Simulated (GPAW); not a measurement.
# Quasiparticle gap of BP (P6_3mc) in GPAW, part 2 of 2

How does a plane-wave GW calculation on BP (P6_3mc) run from the first input to the gap?

GPAW 26.7.0; LDA and many-body steps on it, plane waves. Known limits of the many-body steps: not at the basis limit; coarse k mesh.

So far. Step 3 (Bands along the symmetry lines): The gap is 0.910 eV, as in the run before at this level. Step 4 (Empty states on the mesh, 3×3×2 mesh, 309 bands): On this mesh the gap is 0.910 eV.

### Step 5. Screening and self-energy, 3×3×2 mesh, 139 bands, screening to 120 eV

G0W0 replaces the xc potential by the self-energy, built once from these orbitals. Only a window of levels is corrected, while the sums run over the empty bands that the input names.

This step: G0W0 on LDA, plane waves, PAW.

Input file run.py:

```python
import json
import numpy as np
from gpaw.mpi import world
from gpaw.response.g0w0 import G0W0

gw = G0W0('full.gpw',
    filename='gw',
    kpts=[0, 4],
    bands=(6, 10),
    ecut=120,
    nbands=139,
    integrate_gamma='WS',
    ppa=True)
gw.calculate()
res = {mode: {k: v for k, v in r.items() if k != 'sigma_eskwn'}
       for mode, r in gw.all_results.items()}

if world.rank == 0:
    with open('result.json', 'w') as f:
        json.dump(res, f, default=lambda x: x.tolist())
```

Launch:

```console
$ mpirun -n 4 gpaw python run.py
```

Numbers of over 12 decimals in the logs are rounded to 6 here.

Log:

```text
Using integrator: PointIntegrator
FrequencyGridDescriptor(from 0.000+0.000j to 0.000+27.211j eV, 2 points)
Nonperiodic BCs:  [False False False]
Using integrator: PointIntegrator
FrequencyGridDescriptor(from 0.000+0.000j to 0.000+27.211j eV, 2 points)
Nonperiodic BCs:  [False False False]
  ___  _ _ _
 |   || | | |
 | | || | | |
 |__ ||_____|
 |___|

BZ k-points: Symmetries present (total): 6

  [... matrices ...]
18 k-points: 3 x 3 x 2 Monkhorst-Pack grid + [0.000000,0.000000,1/4]
6 k-points in the irreducible part of the Brillouin zone
       k-points in crystal coordinates                weights
   0:     0.00000000    0.00000000    0.00000000          1/18
   1:     0.00000000    0.00000000    0.50000000          1/18
   2:     0.33333333    0.00000000    0.00000000          6/18
   3:     0.33333333    0.00000000    0.50000000          6/18
   4:     0.33333333    0.33333333    0.00000000          2/18
   5:     0.33333333    0.33333333    0.50000000          2/18

Distributing spins, k-points and bands (1 x 2 x 4) over 4 processes
Number of blocks: 1

Quasi particle states:
k-points (IBZ indices): [0, 4]
Band range: (6, 10)
  [... matrices ...]
Computational parameters:
Plane wave cut-off: 120 eV
Number of bands: 139
Coulomb cutoff: None
Broadening: 0.1 eV

fxc modes: GW
Kernel: RPA
Using Godby-Needs plasmon-pole approximation:
  Fitting energy: i*E0, E0 = 1.000 Hartree
Summing all q:

Calculating screened Coulomb potential
No Coulomb truncation
FrequencyGridDescriptor(from 0.000+0.000j to 0.000+27.211j eV, 2 points)
Removing empty qpoint cache files...

Calculating chi0 body with:
    Ground state adapter containing:
    Number of spins: 1
    Number of kpoints: 18
    Number of irreducible kpoints: 6
    Number of completely occupied states: 8
    Number of partially occupied states: 8
    Occupied states memory: 1.46484375 M / cpu

    Linear response parametrization:
    q_c: [0.0, 0.0, 0.0]
    Number of frequency points: 2
    Planewave cutoff: 120.0
    Number of bands: 139
    Number of planewaves: 135
    Broadening (eta): 1e-06
    comm.size: 4
    kncomm.size: 4
    blockcomm.size: 1

    Memory estimate of potentially large arrays:
        chi0_wGG: 0.556183 M / cpu
Integrating chi0 body.

Symmetries of q_c:
    Direct symmetries (Uq -> q): 6
    Indirect symmetries (TUq -> q): 6
In total 12 allowed symmetries.

  [... matrices ...]
6 groups of equivalent kpoints. 66.666667% reduction.

Integral kind: response function
Integrating chi0 head and wings.

Symmetries of q_c:
    Direct symmetries (Uq -> q): 6
    Indirect symmetries (TUq -> q): 6
In total 12 allowed symmetries.

  [... matrices ...]
6 groups of equivalent kpoints. 66.666667% reduction.

Integral kind: response function wings

Calculating chi0 body with:
    Ground state adapter containing:
    Number of spins: 1
    Number of kpoints: 18
    Number of irreducible kpoints: 6
    Number of completely occupied states: 8
    Number of partially occupied states: 8
    Occupied states memory: 1.46484375 M / cpu

[... the further q-points ...]

Results:
f:      Occupation numbers
eps:     KS-eigenvalues [eV]
vxc:     KS vxc [eV]
exx:     Exact exchange [eV]
sigma:   Self-energies [eV]
dsigma:  Self-energy derivatives
Z:       Renormalization factors
qp:      QP-energies [eV]

k-point 0 (0): (0.000, 0.000, 0.000)                GW
band       f     eps     vxc     exx   sigma  dsigma       Z      qp
                                                                   GW
   6   1.000   8.347 -15.239 -17.002   1.444  -0.257   0.795   8.093
   7   1.000   8.347 -15.239 -17.002   1.444  -0.257   0.795   8.093
   8   0.000  11.067 -13.593  -8.347  -4.475  -0.251   0.799  11.683
   9   0.000  11.067 -13.593  -8.347  -4.475  -0.251   0.799  11.683

k-point 1 (4): (0.333, 0.333, 0.000)                GW
band       f     eps     vxc     exx   sigma  dsigma       Z      qp
                                                                   GW
   6   1.000   3.319 -13.604 -16.834   2.656  -0.289   0.776   2.874
   7   1.000   3.529 -13.596 -16.787   2.595  -0.289   0.776   3.066
   8   0.000   9.256 -10.922  -6.324  -4.122  -0.226   0.816   9.644
   9   0.000  15.620 -14.294  -7.270  -5.966  -0.302   0.768  16.433
```

It took 12 s on 4 MPI ranks of Arm Neoverse V1, shared host; peak memory 1 GiB.

This step gave:

```yaml
g0w0_gap_on_the_points_computed: 1.551 eV
least_direct_g0w0_gap_on_the_computed_points: 3.590 eV
z_at_the_valence_top: 0.7954
z_at_the_conduction_bottom: 0.8155
starting_gap_on_the_mesh: 0.9095 eV
k_of_the_valence_top: 0, 0, 0
k_of_the_conduction_bottom: 0.3333, 0.3333, 0
```

The gap on the mesh goes from 0.91 eV to 1.55 eV, a correction of +0.64 eV.

Limits: finite bands, cutoff and mesh; coarse k mesh. v1 is the top filled band, c1 the lowest empty one. Levels before and after the correction, in eV, zero at the valence-band top of each column:

```
           conduction bottom  valence top
Kohn-Sham               0.91         0.00
     G0W0               1.55         0.00
```

```
                        level  energy (eV)
Kohn-Sham             Γ v2-v1        0.000
Kohn-Sham             Γ c1-c2        2.720
Kohn-Sham  (0.333 0.333 0) v2       -5.027
Kohn-Sham  (0.333 0.333 0) v1       -4.818
Kohn-Sham  (0.333 0.333 0) c1        0.910
Kohn-Sham  (0.333 0.333 0) c2        7.273
     G0W0             Γ v2-v1        0.000
     G0W0             Γ c1-c2        3.590
     G0W0  (0.333 0.333 0) v2       -5.219
     G0W0  (0.333 0.333 0) v1       -5.027
     G0W0  (0.333 0.333 0) c1        1.551
     G0W0  (0.333 0.333 0) c2        8.340
```

### Step 6. Where the time went

Times are wall times on 4 MPI ranks of Arm Neoverse V1, shared host, good to a factor of about two.

```csv
step,time,share,memory (GiB)
ground state,7.1 s,17 %,0.64
bands along the symmetry lines,9.8 s,24 %,0.71
empty states on the mesh,12 s,30 %,1.3
screening and self-energy,12 s,29 %,1.0
```

### Step 7. Results

```yaml
lda_gap: 0.91 eV, indirect
g0w0_gap_on_the_mesh: 1.55 eV
gw_settings: 3×3×2 mesh, 139 bands, screening to 120 eV, Godby-Needs plasmon pole
known_limits: not at the basis limit; coarse k mesh
```

In words: G0W0 moves the gap on the mesh from 0.91 eV to 1.55 eV (+0.64 eV), with Z of 0.80 and 0.82 at the edges. Only 2 of the mesh's irreducible points were corrected, so a valley elsewhere could overtake. Bands and cutoff are finite, so the gap is not at the basis limit. The miss can reach some tenths of an eV and take either sign; the mesh is an error of its own. These stock PAW sets were not made for GW. In the G0W0 run levels were corrected at 2 k points alone, so a gap called «on the mesh» is the least over those, and an edge elsewhere would be missed. The 3×3×2 mesh is coarse for this cell, which bears on the long-range parts of exchange and screening.

[Paths, hosts, dates, memory and timing lines, banners, echoed tables and standing remarks are left out of the program output.]

[Logs are printed without paths, hosts, clocks, repeated set-up lines and the standing remarks that a program may print on its own settings, such as how far it seeks lower states.]

[Runs of the session that timed out or met a known fault of the program may be left out.]

[Hosts, paths, dates, database ids (printed as entryN), source tags and the programs' standing remarks are cut or masked in the printed files.]
